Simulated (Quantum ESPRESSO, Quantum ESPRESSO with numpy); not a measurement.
# Strain and the band edges of Rb2Te, part 2 of 2

Aim: how do the band edges of Rb2Te move and split under small strains? The cell was relaxed beforehand at this level; its volume lies 10.2 % under that of the starting entry.

Quantum ESPRESSO 7.5; DFT LDA, scalar-relativistic, plane waves, GBRV ultrasoft pseudopotentials.

So far. Step 6 (Ground state of the strained cell: uniform, -1 %): The run ends at a pressure of 0.49 GPa. Step 8 (Ground state of the strained cell: along z, +1 %): The run ends at a pressure of -0.15 GPa.

**10. Ground state of the strained cell: along z, -1 %**

The opposite sign, so that central differences cancel the even orders.

The cell differs from the one that the last finished run ended in (a 5.871 → 5.812 Å, b 5.871 → 5.812 Å, α 60.2 → 59.8°, β 60.2 → 59.8°, γ 59.7 → 60.3°).

scf.in

```
 &control
    calculation='scf',
    prefix='x',
    outdir='./tmp',
    pseudo_dir='./pseudo',
    tprnfor=.true.,
    tstress=.true.,
 /
 &system
    ibrav=0,
    nat=3,
    ntyp=2,
    ecutwfc=40.0,
    ecutrho=240.0,
    occupations='fixed',
    nbnd=14,
 /
 &electrons
    conv_thr=1.0d-10,
    mixing_beta=0.7,
    electron_maxstep=100,
 /
ATOMIC_SPECIES
 Rb     85.4678  Rb.upf
 Te    127.6000  Te.upf
CELL_PARAMETERS angstrom
     0.000000000    4.130512711    4.089207584
     4.130512711    0.000000000    4.089207584
     4.130512711    4.130512711    0.000000000
ATOMIC_POSITIONS crystal
 Rb     0.250000000   0.250000000   0.250000000
 Rb     0.750000000   0.750000000   0.750000000
 Te     0.000000000   0.000000000   0.000000000
K_POINTS automatic
 4 4 4 0 0 0
```

Started as:

```console
> OMP_NUM_THREADS=1 mpirun -n 4 pw.x -nk 4 -in scf.in > scf.out
```

Output:

```text
[banner, memory and clock lines left out]
Program PWSCF v.7.5

     Message from routine setup:
     using ibrav=0 with symmetry is DISCOURAGED, use correct ibrav instead

     G-vector sticks info

     bravais-lattice index     =            0
     lattice parameter (alat)  =      10.9836  a.u.
     unit-cell volume          =     941.6157 (a.u.)^3
     number of atoms/cell      =            3
     number of atomic types    =            2
     number of electrons       =        24.00
[...]
atom    3 type  2   force =     0.00000000    0.00000000    0.00000000

     Total force =     0.000000     Total SCF correction =     0.000000

     Computing stress (Cartesian axis) and pressure

     negative rho (up, down):  1.265E-01 0.000E+00
          total   stress  (Ry/bohr**3)                   (kbar)     P=        1.55
[...]
-0.00000000   0.00000773   0.00000000           -0.00        1.14        0.00
   0.00000000  -0.00000000   0.00001605            0.00       -0.00        2.36

     XML data file, charge density, pseudopotentials, collected wavefunctions
[key lines of the parts left out:]
!    total energy              =    -133.29181930 Ry
convergence has been achieved in  10 iterations
```

Elapsed: 6.6 s, on 4 MPI ranks of Arm Neoverse V2, shared host; peak memory 0.16 GiB; 26 s of CPU time.

The run ends at a pressure of 0.15 GPa.

**11. Strained cell: along z, -1 %**

bands.in

```
 &control
  verbosity = 'high'
    calculation='bands',
    prefix='x',
    outdir='./tmp',
    pseudo_dir='./pseudo',
 /
 &system
  nbnd = 19
    ibrav=0,
    nat=3,
    ntyp=2,
    ecutwfc=40.0,
    ecutrho=240.0,
    occupations='fixed',
 /
 &electrons
  diago_full_acc = .true.
  diago_thr_init = 1.0d-9
    conv_thr=1.0d-10,
    mixing_beta=0.7,
    electron_maxstep=100,
 /
ATOMIC_SPECIES
 Rb     85.4678  Rb.upf
 Te    127.6000  Te.upf
CELL_PARAMETERS angstrom
     0.000000000    4.130512711    4.089207584
     4.130512711    0.000000000    4.089207584
     4.130512711    4.130512711    0.000000000
ATOMIC_POSITIONS crystal
 Rb     0.250000000   0.250000000   0.250000000
 Rb     0.750000000   0.750000000   0.750000000
 Te     0.000000000   0.000000000   0.000000000
K_POINTS crystal
 4
   0.000000000  0.000000000  0.000000000 1
   0.000000000  0.500000000  0.500000000 1
   0.500000000  0.000000000  0.500000000 1
   0.500000000  0.500000000  0.000000000 1
```

Started as:

```console
> OMP_NUM_THREADS=1 mpirun -n 4 pw.x -nk 4 -in bands.in > bands.out
```

Output:

```text
[banner, memory and clock lines left out]
Program PWSCF v.7.5

     Atomic positions and unit cell read from directory:
     ./tmp/x.save/

     Message from routine setup:
     using ibrav=0 with symmetry is DISCOURAGED, use correct ibrav instead

     G-vector sticks info

     bravais-lattice index     =            0
     lattice parameter (alat)  =      10.9836  a.u.
     unit-cell volume          =     941.6157 (a.u.)^3
     number of atoms/cell      =            3
     number of atomic types    =            2
     number of electrons       =        24.00
[...]
9.2076   9.3254   9.6627

          k = 0.7036 0.0000 0.0000 (  4036 PWs)   bands (ev):

   -23.4927 -23.4706  -8.0789  -7.8487  -7.8243  -7.4621  -7.4535  -7.4246
[...]
9.0113   9.0897   9.4116

          k = 0.0000 0.7036 0.0000 (  4036 PWs)   bands (ev):

[...]
9.0113   9.0897   9.4116

          k = 0.0000 0.0000 0.7107 (  4032 PWs)   bands (ev):

   -23.4903 -23.4730  -8.0925  -7.8297  -7.8297  -7.4586  -7.4586  -7.4199
    -5.6567   1.7661   2.7047   2.7047   5.5117   6.5659   7.9968   8.6941
     8.9898   8.9898   9.5240

     XML data file, pseudopotentials, collected wavefunctions
```

It took 2 s on 4 MPI ranks; peak memory 0.16 GiB.

From the highest filled level of the list; bands 1 to 12 are filled. Levels at the listed points:

```
 k1   k2   k3  band 10 (eV)  band 11 (eV)  band 12 (eV)  band 13 (eV)  band 14 (eV)  band 15 (eV)
  0    0    0       -0.3437       -0.3437       -0.3342         1.815          4.16         4.197
  0  0.5  0.5       -0.9689       -0.0074             0         2.772         3.877         5.252
0.5    0  0.5       -0.9689       -0.0074             0         2.772         3.877         5.252
0.5  0.5    0       -0.9536       -0.0151       -0.0151         2.792         3.846         5.277
```

**12. Ground state of the strained cell: shear along [111], +1 %**

A shear along [111] gives the trigonal potential and C44. The ions follow it, since the sublattices can shift against each other.

The cell differs from the one that the last finished run ended in (a 5.812 → 5.900 Å, b 5.812 → 5.900 Å, c 5.841 → 5.900 Å, α 59.8 → 58.7°, β 59.8 → 58.7°, γ 60.3 → 58.7°).

relax.in

```
 &control
    calculation='relax',
    prefix='x',
    outdir='./tmp',
    pseudo_dir='./pseudo',
    tprnfor=.true.,
    tstress=.true.,
    forc_conv_thr=1.5d-04,
    etot_conv_thr=1.0d-06,
    nstep=40,
 /
 &system
    ibrav=0,
    nat=3,
    ntyp=2,
    ecutwfc=40.0,
    ecutrho=240.0,
    occupations='fixed',
    nbnd=14,
 /
 &electrons
    conv_thr=1.0d-10,
    mixing_beta=0.7,
    electron_maxstep=100,
 /
 &ions
 /
ATOMIC_SPECIES
 Rb     85.4678  Rb.upf
 Te    127.6000  Te.upf
CELL_PARAMETERS angstrom
     0.082610254    4.171817838    4.171817838
     4.171817838    0.082610254    4.171817838
     4.171817838    4.171817838    0.082610254
ATOMIC_POSITIONS crystal
 Rb     0.250000000   0.250000000   0.250000000
 Rb     0.750000000   0.750000000   0.750000000
 Te     0.000000000   0.000000000   0.000000000
K_POINTS automatic
 4 4 4 0 0 0
```

Started as:

```console
> OMP_NUM_THREADS=1 mpirun -n 4 pw.x -nk 4 -in relax.in > relax.out
```

Output:

```text
[banner, memory and clock lines left out]
Program PWSCF v.7.5

     Message from routine setup:
     using ibrav=0 with symmetry is DISCOURAGED, use correct ibrav instead

     G-vector sticks info

     bravais-lattice index     =            0
     lattice parameter (alat)  =      11.1502  a.u.
     unit-cell volume          =     950.8435 (a.u.)^3
     number of atoms/cell      =            3
     number of atomic types    =            2
     number of electrons       =        24.00
[...]
bfgs converged in  10 scf cycles and   9 bfgs steps
     (criteria: energy <  1.0E-06 Ry, force <  1.5E-04 Ry/Bohr)

     End of BFGS Geometry Optimization

     Final energy             =    -133.2916833311 Ry

     File ./tmp/x.bfgs deleted, as requested
Begin final coordinates

ATOMIC_POSITIONS (crystal)
[...]
Rb               0.7523445549        0.7523445549        0.7523445549
Te              -0.0000000000        0.0000000000        0.0000000000
End final coordinates

     XML data file, charge density, pseudopotentials, collected wavefunctions
[key lines of the parts left out:]
!    total energy              =    -133.29168333 Ry
convergence has been achieved in   1 iterations
```

Run time: 38 s. Hardware: 4 MPI ranks; peak memory 0.16 GiB; 2.6 min of CPU time.

The relaxation ends 0.7 meV an atom lower, with a largest force of 4.1e-5 eV/Å.

**13. Strained cell: shear along [111], +1 %**

bands.in, as its differences from that of step 11:

```diff
@@ -23,3 +23,3 @@
  /
-ATOMIC_SPECIES
+ ATOMIC_SPECIES
  Rb     85.4678  Rb.upf
@@ -27,8 +27,8 @@
 CELL_PARAMETERS angstrom
-     0.000000000    4.130512711    4.089207584
-     4.130512711    0.000000000    4.089207584
-     4.130512711    4.130512711    0.000000000
+     0.082610254    4.171817838    4.171817838
+     4.171817838    0.082610254    4.171817838
+     4.171817838    4.171817838    0.082610254
 ATOMIC_POSITIONS crystal
- Rb     0.250000000   0.250000000   0.250000000
- Rb     0.750000000   0.750000000   0.750000000
+ Rb     0.247655445   0.247655445   0.247655445
+ Rb     0.752344555   0.752344555   0.752344555
  Te     0.000000000   0.000000000   0.000000000
```

Started as:

```console
> OMP_NUM_THREADS=1 mpirun -n 4 pw.x -nk 4 -in bands.in > bands.out
```

Output:

```text
[banner, memory and clock lines left out]
Program PWSCF v.7.5

     Atomic positions and unit cell read from directory:
     ./tmp/x.save/

     Message from routine setup:
     using ibrav=0 with symmetry is DISCOURAGED, use correct ibrav instead

     G-vector sticks info

     bravais-lattice index     =            0
     lattice parameter (alat)  =      11.1502  a.u.
     unit-cell volume          =     950.8435 (a.u.)^3
     number of atoms/cell      =            3
     number of atomic types    =            2
     number of electrons       =        24.00
[...]
9.1804   9.1804   9.4418

          k = 0.7144-0.0071-0.0071 (  4066 PWs)   bands (ev):

   -23.5723 -23.5526  -8.1443  -7.9100  -7.9020  -7.5444  -7.5377  -7.5073
[...]
8.9318   8.9638   9.3129

          k =-0.0071 0.7144-0.0071 (  4066 PWs)   bands (ev):

[...]
8.9318   8.9638   9.3129

          k =-0.0071-0.0071 0.7144 (  4066 PWs)   bands (ev):

   -23.5723 -23.5526  -8.1443  -7.9100  -7.9020  -7.5444  -7.5377  -7.5073
    -5.7222   1.7041   2.6296   2.6600   5.4362   6.5093   7.9121   8.5245
     8.9318   8.9638   9.3129

     XML data file, pseudopotentials, collected wavefunctions
```

The job ended after 2.2 s (4 MPI ranks; peak memory 0.16 GiB).

From the highest filled level of the list; bands 1 to 12 are filled. Levels at the listed points:

```
 k1   k2   k3  band 10 (eV)  band 11 (eV)  band 12 (eV)  band 13 (eV)  band 14 (eV)  band 15 (eV)
  0    0    0       -0.3705       -0.3153       -0.3153         1.791         4.181         4.181
  0  0.5  0.5        -0.956       -0.0304             0         2.776         3.849         5.252
0.5    0  0.5        -0.956       -0.0304             0         2.776         3.849         5.252
0.5  0.5    0        -0.956       -0.0304             0         2.776         3.849         5.252
```

**14. Ground state of the strained cell: shear along [111], -1 %**

The same strain reversed: the difference of the two runs gives the linear term.

The cell differs from the one that the last finished run ended in (a 5.900 → 5.784 Å, b 5.900 → 5.784 Å, c 5.900 → 5.784 Å, α 58.7 → 61.3°, β 58.7 → 61.3°, γ 58.7 → 61.3°).

relax.in, as its differences from that of step 12:

```diff
@@ -31,5 +31,5 @@
 CELL_PARAMETERS angstrom
-     0.082610254    4.171817838    4.171817838
-     4.171817838    0.082610254    4.171817838
-     4.171817838    4.171817838    0.082610254
+    -0.082610254    4.089207584    4.089207584
+     4.089207584   -0.082610254    4.089207584
+     4.089207584    4.089207584   -0.082610254
 ATOMIC_POSITIONS crystal
```

Started as:

```console
> OMP_NUM_THREADS=1 mpirun -n 4 pw.x -nk 4 -in relax.in > relax.out
```

Output:

```text
[banner, memory and clock lines left out]
Program PWSCF v.7.5

     Message from routine setup:
     using ibrav=0 with symmetry is DISCOURAGED, use correct ibrav instead

     G-vector sticks info

     bravais-lattice index     =            0
     lattice parameter (alat)  =      10.9294  a.u.
     unit-cell volume          =     950.8397 (a.u.)^3
     number of atoms/cell      =            3
     number of atomic types    =            2
     number of electrons       =        24.00
[...]
bfgs converged in   9 scf cycles and   8 bfgs steps
     (criteria: energy <  1.0E-06 Ry, force <  1.5E-04 Ry/Bohr)

     End of BFGS Geometry Optimization

     Final energy             =    -133.2916888510 Ry

     File ./tmp/x.bfgs deleted, as requested
Begin final coordinates

ATOMIC_POSITIONS (crystal)
[...]
Rb               0.7472546551        0.7472546551        0.7472546551
Te               0.0000000000       -0.0000000000       -0.0000000000
End final coordinates

     XML data file, charge density, pseudopotentials, collected wavefunctions
[key lines of the parts left out:]
!    total energy              =    -133.29168885 Ry
convergence has been achieved in   5 iterations
```

Wall time 37 s (4 MPI ranks); peak memory 0.16 GiB; 2.5 min of CPU time.

The relaxation ends 0.9 meV an atom lower, with a largest force of 9.0e-5 eV/Å.

**15. Strained cell: shear along [111], -1 %**

bands.in, as its differences from that of step 13:

```diff
@@ -27,8 +27,8 @@
 CELL_PARAMETERS angstrom
-     0.082610254    4.171817838    4.171817838
-     4.171817838    0.082610254    4.171817838
-     4.171817838    4.171817838    0.082610254
+    -0.082610254    4.089207584    4.089207584
+     4.089207584   -0.082610254    4.089207584
+     4.089207584    4.089207584   -0.082610254
 ATOMIC_POSITIONS crystal
- Rb     0.247655445   0.247655445   0.247655445
- Rb     0.752344555   0.752344555   0.752344555
+ Rb     0.252745345   0.252745345   0.252745345
+ Rb     0.747254655   0.747254655   0.747254655
  Te     0.000000000   0.000000000   0.000000000
```

Started as:

```console
> OMP_NUM_THREADS=1 mpirun -n 4 pw.x -nk 4 -in bands.in > bands.out
```

Output:

```text
[banner, memory and clock lines left out]
Program PWSCF v.7.5

     Atomic positions and unit cell read from directory:
     ./tmp/x.save/

     Message from routine setup:
     using ibrav=0 with symmetry is DISCOURAGED, use correct ibrav instead

     G-vector sticks info

     bravais-lattice index     =            0
     lattice parameter (alat)  =      10.9294  a.u.
     unit-cell volume          =     950.8397 (a.u.)^3
     number of atoms/cell      =            3
     number of atomic types    =            2
     number of electrons       =        24.00
[...]
9.1074   9.2336   9.5086

          k = 0.7002 0.0071 0.0071 (  4070 PWs)   bands (ev):

   -23.5725 -23.5527  -8.1443  -7.9112  -7.9011  -7.5453  -7.5371  -7.5074
[...]
8.9348   8.9633   9.3243

          k = 0.0071 0.7002 0.0071 (  4070 PWs)   bands (ev):

[...]
8.9348   8.9633   9.3243

          k = 0.0071 0.0071 0.7002 (  4070 PWs)   bands (ev):

   -23.5725 -23.5527  -8.1443  -7.9112  -7.9011  -7.5453  -7.5371  -7.5074
    -5.7223   1.7042   2.6290   2.6605   5.4363   6.5096   7.9119   8.5236
     8.9348   8.9633   9.3243

     XML data file, pseudopotentials, collected wavefunctions
```

Wall time 2.4 s (4 MPI ranks); peak memory 0.16 GiB.

From the highest filled level of the list; bands 1 to 12 are filled. Levels at the listed points:

```
 k1   k2   k3  band 10 (eV)  band 11 (eV)  band 12 (eV)  band 13 (eV)  band 14 (eV)  band 15 (eV)
  0    0    0       -0.3522       -0.3522       -0.2976          1.79         4.181         4.181
  0  0.5  0.5       -0.9563       -0.0315             0         2.776         3.849         5.251
0.5    0  0.5       -0.9563       -0.0315             0         2.776         3.849         5.251
0.5  0.5    0       -0.9563       -0.0315             0         2.776         3.849         5.251
```

**16. Deformation potentials**

Levels of different cells share no zero. Differences between bands need none; single edges are taken against the potential at the nuclei and a deep semicore band.

This step: DFT LDA, scalar-relativistic, plane waves, GBRV ultrasoft pseudopotentials (Quantum ESPRESSO with numpy post-processing).

This step gave:

```
bulk modulus                            : 15.2 GPa
conduction volume potential             : -0.288 eV, from the deepest semicore band
valence volume potential                : 1.187 eV, from the deepest semicore band
C11                                     : 23.4 GPa
C12                                     : 11 GPa
C44                                     : 5.6 GPa
effective acoustic potentials           : 0.29 eV, electrons, as the scattering model takes them: the volume part, with a shear part where a uniaxial potential or b and d were obtained; below cubic symmetry the r.m.s. over the strain directions that were run, each counted once
volume deformation potential of the gap : -1.475 eV, dE_gap/dlnV
pressure coefficient of the gap         : 97 meV/GPa
```

Central differences at +-0.01; hydro per unit volume strain; trig: xy = yz = xz; mean over a degenerate set; potential at the nuclei: smooth potential under a Gaussian of 0.2 Å, mean over atoms; neither reference gives absolute potentials. Deformation, by row:

```
strain        band  point  kx (Å⁻¹)  ky (Å⁻¹)  kz (Å⁻¹)  dE/d(strain), from the electrostatic potential at the nuclei (eV)  the same from the deepest semicore band (eV)  lowest branch less the mean (eV)  highest branch less the mean (eV)
 hydro  conduction      Γ         0         0         0                                                             -0.339                                        -0.288                                 -                                  -
 hydro     valence      X    -0.761         0         0                                                              1.136                                         1.187                                 0                                  0
    zz  conduction      Γ         0         0         0                                                             -0.339                                        -0.289                                 -                                  -
    zz     valence      X    -0.761         0         0                                                              0.754                                         0.805                            -0.366                              0.366
    zz     valence      X         0         0    -0.761                                                              1.904                                         1.954                                 0                                  0
  trig  conduction      Γ         0         0         0                                                              -0.01                                        -0.014                                 -                                  -
  trig     valence      X    -0.761         0         0                                                             -0.004                                        -0.008                            -1.548                              1.548
```

One per cent more volume, by uniform scaling, moves the gap of 1.81 eV by -15 meV.

**17. Results**

| Item | Value |
| --- | --- |
| bulk modulus | 15.2 GPa |
| conduction volume potential | -0.288 eV, from the deepest semicore band |
| valence volume potential | 1.187 eV, from the deepest semicore band |
| C11 | 23.4 GPa |
| C12 | 11 GPa |
| C44 | 5.6 GPa |
| effective acoustic potentials | 0.29 eV, electrons, as the scattering model takes them: the volume part, with a shear part where a uniaxial potential or b and d were obtained; below cubic symmetry the r.m.s. over the strain directions that were run, each counted once |
| volume deformation potential of the gap | -1.475 eV, dE_gap/dlnV |
| pressure coefficient of the gap | 97 meV/GPa |

The gap changes by -1.48 eV per unit of uniform volume strain, and by 97 meV per GPa of hydrostatic pressure. Uniform shrinking of the cell opens the gap. Differences between bands need no reference. Shifts of a single edge depend on the reference, and neither one used here is absolute. Spin–orbit coupling is left out, which can shift and split bands of the heavier elements.

[Launcher and loader lines and one remark on files are left out of these logs.]

[Logs are printed without paths, hosts, clocks, repeated set-up lines and the standing remarks that a program may print on its own settings, such as how far it seeks lower states.]

[Hosts, paths, dates, database ids (printed as entryN), source tags and the programs' standing remarks are cut or masked in the printed files.]
